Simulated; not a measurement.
# Ru_Al (0) in a 72-atom cell of AlN (P6_3mc), part 2 of 2

One charge state (0) of a substitutional impurity in AlN (P6_3mc), run in a cell of 72 host atoms with 1 Al taken out and 1 Ru put in.

Plane-wave PAW DFT, r2SCAN; relaxation and single points of a defect supercell.

So far: The starting structure; Geometry, r2SCAN.

## (2) Geometry, r2SCAN (continued)

Level of this step: plane-wave PAW DFT, r2SCAN; relaxation of all atoms of a defect supercell; PAW set soft_1.

Relaxation path:

| step | energy less that of the first step (eV) | largest force component (eV/Å) |
| --- | --- | --- |
| 1 | 0.0000 | 4.0906 |
| 2 | -2.4505 | 1.5002 |
| 3 | -3.1330 | 0.9993 |
| 4 | -3.2606 | 0.2575 |
| 5 | -3.2080 | 0.8878 |
| 6 | -3.2767 | 0.0449 |
| 7 | -3.2771 | 0.0197 |

Relaxation step 5 was tried and not accepted.

The atoms that moved most (Å, from the sites as typed, ahead of the random displacement, the mean shift of all atoms taken out):

| atom | dx | dy | dz | length |
| --- | --- | --- | --- | --- |
| N11 | -0.163 | -0.129 | -0.036 | 0.211 |
| N43 | 0.033 | 0.201 | -0.034 | 0.207 |
| Ru34 | -0.039 | 0.017 | -0.194 | 0.199 |
| N35 | 0.109 | -0.060 | -0.034 | 0.129 |
| N36 | -0.006 | 0.002 | 0.087 | 0.087 |
| Al9 | -0.041 | -0.035 | -0.010 | 0.055 |
| Al41 | 0.010 | 0.051 | -0.008 | 0.053 |
| Al2 | -0.011 | -0.043 | 0.026 | 0.051 |

The largest force component ends at 0.0197 eV/Å, within the tolerance of 0.02 eV/Å. The energy fell by 3.28 eV, counted from the randomly displaced start.

Neighbours of Ru34 at the end:

| atom | distance (Å) |
| --- | --- |
| N35 | 2.007 |
| N11 | 2.021 |
| N43 | 2.025 |
| N40 | 2.102 |
| N36 | 2.798 |
| Al9 | 2.938 |
| Al41 | 2.940 |
| Al33 | 2.973 |

## (3) Single point

The relaxed structure is kept and the sampling changed to a 2×2×2 shifted mesh. This run also reports how far each state near the gap is spread, and the spin density at the nuclei.

The sampling is now a 2×2×2 shifted mesh.

q0_M1.point/input.yaml

```yaml
crystal:
  checkpoint: "../q0_M1.relax.run"
  host: checkpoint
basis:
  ecutwfc: 500
  xc_grid: 2
hamiltonian:
  xc: r2scan
  pseudopotentials: { kind: paw, paw: { folder: soft_1 } }
kpoints:
  mp_grid: { grid: [2, 2, 2], shift: [0.5, 0.5, 0.5] }
magnetization:
  spin_polarized: true
  initial_magnetization: 1
  spin_locking: { lock_magnetization: hard }
scf:
  occupations: { method: fermi_dirac, width: 0.01 }
  max_iter: 80
output:
  forces: true
  eigenvalues: true
  charged_corrections:
    epsilon: [4.49, 4.49, 4.72]
    static_epsilon: [8.15, 8.15, 9.65]
    defect_position: [0.444444, 0.555556, 0.499602]
  eigenstates: { localisation: true }
  populations: true
  efg: {}
checkpoint:
  read: "../q0_M1.relax.run"
  write: "../q0_M1.point.run"
  compress: false
  write_wavefunctions: false
  write_every: 100000
```

Command:

```bash
$ dft run input.yaml --threads 4 --pin off --max-ram 15073MiB --backend cpu --events-out ev --progress --plain --runs-dir out
```

Numbers of over 12 decimals in the logs are rounded to 6 here.

The program printed:

```text
[...]
crystal.checkpoint: the structure is that of <dir>, a `relax` run, at its step 7: its result, under r2scan at a charge of 0 e; 72 atoms read, 1 with a starting moment; crystal.structure_sha256 for this input is
Ru: output.efg is read without spin–orbit coupling, which moves field gradients at and beside such atoms by some per cent and up to a factor of two; PAW files take it under magnetization.noncollinear and magnetization.spin_orbit
[...]
Crystal: 72 atoms, lattice volume = 748.907 Å³
Basis set: ecut = 500 eV, 18913 PW (Γ), exchange–correlation on 144×144×150 points (8 copies of the dense FFT grid, shifted against one another)
Bands: 223, of which v1, the nominal top of the filled ones, is band 151 counted from 1 (150 counted from 0)
Symmetry: 1 space group operations
[...]
k-points: 4 of 8 (time reversal used)
[...]
Stability of the state it starts from, as read at its close in the collinear treatment: not read, because the mixer in use, unlike msr1, does not test its closes by its own steps (another_mixer); its run was given moments
Starting moments: Σ|m| = 1 μB on 1 of 72 sites; this step starts from the density that it was given
[...]
SCF iter  11: F=-38768.921180 eV  HF=-38768.921180 eV  |F-HF|=9.97e-10  |Δ(HF+E_count)|=   3.44e-8  Δρ=1.21e-6 (↑1.21e-6 ↓9.30e-7)  dr2=1.27e-8  dr2_τ=1.63e-10  dr2_m=7.22e-10  M=1.000 μB ∫|m|=1.272 μB  ethr=1.63e-11  ⟨swp⟩=5.2  Hψ=5489  notcnv=0
SCF 1 converged in 11 iterations: F = -38768.921180 eV  dr2 = 1.27e-8
[...]
this state was not tested for a lower state beside it, because the mixer in use, unlike msr1, does not test its closes by its own steps (another_mixer; see scf.mixing.algorithm and scf.lower_state_search)
SCF converged after 11 iterations
Magnetization: 1.0000 μB (151.0000 up, 150.0000 down)
Absolute magnetization: 1.2936 μB (∫|ρ↑−ρ↓|, with the PAW one-centre terms)
[...]
Per-site moments (μB) at R_I (Å): [(3.957804828084453e-5, 0.776658), (0.00136107, 0.756459), (0.00176305, 0.778074), [... 69 left out ...]
Free energy (F): -38768.921180 eV
[...]
Internal energy: -38768.921180 eV  (E = F + TS)
E sigma→0 (E₀):  -38768.921180 eV
Fermi energy:    9.993822 (↑ 9.993822, ↓ 9.716142) eV
[...]
--- Forces (eV/Å), atoms counted from 1 ---
  atom   1  Al     0.03210427    -0.01370271    -0.02224319
  atom   2  Al     0.02675086    -0.00462079     0.01846258
  [... 8 atoms left out ...]
  atom  11  N     -0.03606943     0.00993846    -0.02945090
  [... 1 atom left out ...]
  atom  13  Al     0.03223341    -0.01630351    -0.02271668
  [... 20 atoms left out ...]
  atom  34  Ru    -0.03821468     0.04098593     0.00917329
  atom  35  N      0.08279780    -0.03644192     0.01163661
  atom  36  N     -0.04216498     0.03262811     0.03203878
  atom  37  Al     0.02438486    -0.01385006    -0.03012961
  [... 2 atoms left out ...]
  atom  40  N     -0.03506368     0.01752501     0.03150145
  atom  41  Al     0.02449732    -0.02387936    -0.03381008
  [... 1 atom left out ...]
  atom  43  N     -0.01606911    -0.01061077    -0.03016856
  [... 1 atom left out ...]
  atom  45  Al     0.03064582    -0.02223768    -0.01737143
  [... 27 atoms left out ...]
  max |Σ_I F_I| component: 3.63e-2 eV/Å
--- PAW observables at the nuclei: V_zz in 10²¹ V/m², potentials from the cell's mean, atoms counted from 1 ---
  [... 20 lines on atoms farther from the defect left out ...]
  atom  11  N  V_zz =    +2.345502   η = 0.5027   by run symmetry: allowed
            electrostatic potential = -516.828393 V   contact ρ = 1411.654599 e/Å³   contact ρ_s (e/Å³): all electrons +0.218803, valence +0.285073
  [... 2 lines on atoms farther from the defect left out ...]
  atom  13  Al V_zz =    +0.964389   η = 0.3446   by run symmetry: allowed
[...]
atom  34  Ru V_zz =   -12.972525   η = 0.8013   by run symmetry: allowed
[...]
atom  35  N  V_zz =    +4.387964   η = 0.0303   by run symmetry: allowed
[...]
atom  36  N  V_zz =    +1.776374   η = 0.0630   by run symmetry: allowed
[...]
atom  37  Al V_zz =    +0.943022   η = 0.3733   by run symmetry: allowed
[...]
atom  40  N  V_zz =    +4.248706   η = 0.0881   by run symmetry: allowed
[...]
atom  41  Al V_zz =    -0.663600   η = 0.4417   by run symmetry: allowed
[...]
atom  43  N  V_zz =    +2.530291   η = 0.4087   by run symmetry: allowed
[...]
atom  45  Al V_zz =    +0.973755   η = 0.3296   by run symmetry: allowed
[...]
--- Band table (eV; the first three rows and the last of 8) ---
[...]
[... further k-points left out ...]
--- Löwdin populations: 72 sites ---
  site symbol       q [e]    m [muB]
     0     Al      1.8617     0.0001
     1     Al      1.8812     0.0135
  [... 8 atoms left out ...]
    10      N      5.9855     0.0893
  [... 1 atom left out ...]
    12     Al      1.8758     0.0025
  [... 20 atoms left out ...]
    33     Ru     15.1029     0.6494
    34      N      5.9190     0.0422
    35      N      6.0420    -0.0023
    36     Al      1.8735     0.0012
  [... 2 atoms left out ...]
    39      N      5.9395     0.0029
    40     Al      1.8830     0.0032
  [... 1 atom left out ...]
    42      N      5.9832     0.0878
  [... 1 atom left out ...]
    44     Al      1.8755     0.0023
  [... 27 atoms left out ...]
  spilling = 0.008174 (of n_electrons = 301.000000)
```

Run time: 4.2 min. Hardware: 4 threads of Arm Neoverse V1, shared host; peak memory 4.7 GiB.

In the SCF lines HF is the Harris–Foulkes energy and dr2 the Hartree energy of the density residual, in eV; the loop may stop once dr2 is under the threshold and the program's other checks hold. Hψ counts applications of the Hamiltonian.

Under r2SCAN at a 2×2×2 shifted mesh the largest force component on this structure is 0.08 eV/Å.

From eigenstates.tsv, first k-point; energies on the run's zero. The participation number counts the atoms that a state is spread over, of 72; bands count from 0.

| spin | band | energy (eV) | occupation | participation | largest share on | share |
| --- | --- | --- | --- | --- | --- | --- |
| down | 144 | 6.716 | 1.00 | 43.1 | N52 | 0.04 |
| down | 145 | 6.739 | 1.00 | 38.6 | N36 | 0.06 |
| down | 146 | 6.783 | 1.00 | 38.5 | N19 | 0.04 |
| down | 147 | 6.892 | 1.00 | 43.3 | N51 | 0.04 |
| down | 148 | 8.906 | 1.00 | 2.3 | Ru34 | 0.65 |
| down | 149 | 8.981 | 1.00 | 2.2 | Ru34 | 0.66 |
| down | 150 | 10.458 | 0.00 | 3.4 | Ru34 | 0.51 |
| down | 151 | 10.838 | 0.00 | 3.1 | Ru34 | 0.55 |
| down | 152 | 10.988 | 0.00 | 3.3 | Ru34 | 0.53 |
| down | 153 | 13.149 | 0.00 | 65.8 | Al1 | 0.03 |
| down | 154 | 13.214 | 0.00 | 62.0 | Al38 | 0.03 |
| up | 145 | 6.726 | 1.00 | 39.8 | N36 | 0.05 |
| up | 146 | 6.779 | 1.00 | 38.2 | N27 | 0.04 |
| up | 147 | 6.883 | 1.00 | 42.9 | N51 | 0.04 |
| up | 148 | 8.689 | 1.00 | 2.3 | Ru34 | 0.64 |
| up | 149 | 8.728 | 1.00 | 2.4 | Ru34 | 0.63 |
| up | 150 | 9.461 | 1.00 | 3.5 | Ru34 | 0.50 |
| up | 151 | 10.301 | 0.00 | 3.4 | Ru34 | 0.51 |
| up | 152 | 10.753 | 0.00 | 3.4 | Ru34 | 0.52 |
| up | 153 | 13.138 | 0.00 | 65.8 | Al1 | 0.03 |
| up | 154 | 13.202 | 0.00 | 63.0 | Al38 | 0.03 |
| up | 155 | 13.256 | 0.00 | 66.1 | N40 | 0.02 |

Under r2SCAN at the first k-point of a 2×2×2 shifted mesh, the highest filled state is spin up, spread over 3 of 72 atoms, and the lowest empty one, 0.84 eV above it, is spin up, spread over 3 of 72 atoms.

Löwdin populations of the atoms near the centre, and their excess over far atoms of the same element, which can also hold differences between inequivalent host sites (the log counts sites from 0):

| atom | distance from the centre (Å) | electrons | excess |
| --- | --- | --- | --- |
| Ru34 | 0.20 | 15.103 | - |
| N40 | 1.91 | 5.940 | -0.130 |
| N35 | 2.02 | 5.919 | -0.150 |
| N43 | 2.08 | 5.983 | -0.086 |
| N11 | 2.10 | 5.985 | -0.084 |
| N36 | 2.99 | 6.042 | -0.027 |
| Al37 | 3.06 | 1.874 | 0.010 |
| Al45 | 3.06 | 1.876 | 0.012 |

The largest moments in the atoms' spheres: Ru34 0.46, N43 0.05, N11 0.05, N35 0.04, N51 0.02, N40 0.01 μB.

Contact couplings A = (2/3) μ0 ge μB gN μN ρs / (2S h), for each element's most abundant magnetic isotope:

| atom | isotope | distance from the centre (Å) | contact spin density (e/Å³) | A (MHz) |
| --- | --- | --- | --- | --- |
| Ru34 | 101Ru | 0.20 | -1.90 | 65.0 |
| Al58 | 27Al | 3.12 | 0.128 | 22.2 |
| Al26 | 27Al | 3.12 | 0.124 | 21.5 |
| Al13 | 27Al | 3.07 | 0.0617 | 10.7 |
| N11 | 14N | 2.10 | 0.219 | 10.5 |
| N43 | 14N | 2.08 | 0.218 | 10.4 |
| Al45 | 27Al | 3.06 | 0.0587 | 10.1 |
| N51 | 14N | 4.77 | 0.155 | 7.4 |
| Al37 | 27Al | 3.06 | 0.0326 | 5.6 |
| Al10 | 27Al | 3.15 | -0.0179 | -3.1 |

From the caveats of place-levels on the r2SCAN run of this state at a 2×2×2 shifted mesh, each cut to its opening words:

- charge 0 (1 μB): flagged: stability check not made

## (4) Summary of results

| Property | Result |
| --- | --- |
| charge | 0 |
| total moment | 1.00 μB, locked in the input |
| energy gained in the first finished relaxation of this state as set up | 3.28 eV, from the randomly displaced start |
| largest displacement from the ideal sites | 0.21 Å |
| neighbours of Ru34 | N 2.01, N 2.02, N 2.03, N 2.10, N 2.80, Al 2.94, Al 2.94, Al 2.97 Å |
| move of Ru34 off its site | 0.20 Å |
| highest filled state at the first k-point | spin up, spread over 3 of 72 atoms |
| lowest empty state at the first k-point | 0.84 eV above it, spin up, spread over 3 of 72 atoms |
| largest moment in an atom's sphere | 0.46 μB on Ru34 |
| largest contact hyperfine coupling | 65 MHz (101Ru, Ru34) |

At charge 0 the cell relaxes by 3.28 eV from its start (a figure that depends in part on that start) in its first finished relaxation; after the last one (r2SCAN) atoms stand up to 0.21 Å from the ideal sites; at the first k-point the highest filled state is spread over 3 of 72 atoms and the lowest empty one lies 0.84 eV above it. place-levels (r2SCAN) holds charge 0 at 1 μB (lowest), 3 μB (0.40 eV over the lowest) and 5 μB (0.42 eV over the lowest), and puts (+1/0) at 2.35 eV and (0/−1) at 3.13 eV above the valence top, with a gap of 4.88 eV. The energy fell by 3.277 eV from the randomly displaced start; against the sites as typed, N11 ends farthest off, by 0.21 Å, once the mean shift is taken out. Keep in mind: r2SCAN makes the gap too small and tends to spread out bound carriers; spin–orbit coupling, which can matter with heavy atoms, is left out.

[Logs are printed without paths, hosts, clocks, repeated set-up lines and the standing remarks that a program may print on its own settings, such as how far it seeks lower states.]

[Hosts, paths, dates, database ids (printed as entryN), source tags and the programs' standing remarks are cut or masked in the printed files.]

[A defect's name tells the site on which it was built; relaxed atoms can leave that site.]

[For some hosts the program warned that the k-mesh of the response run may be too coarse for force constants and the static dielectric constant; such warnings are not shown here.]
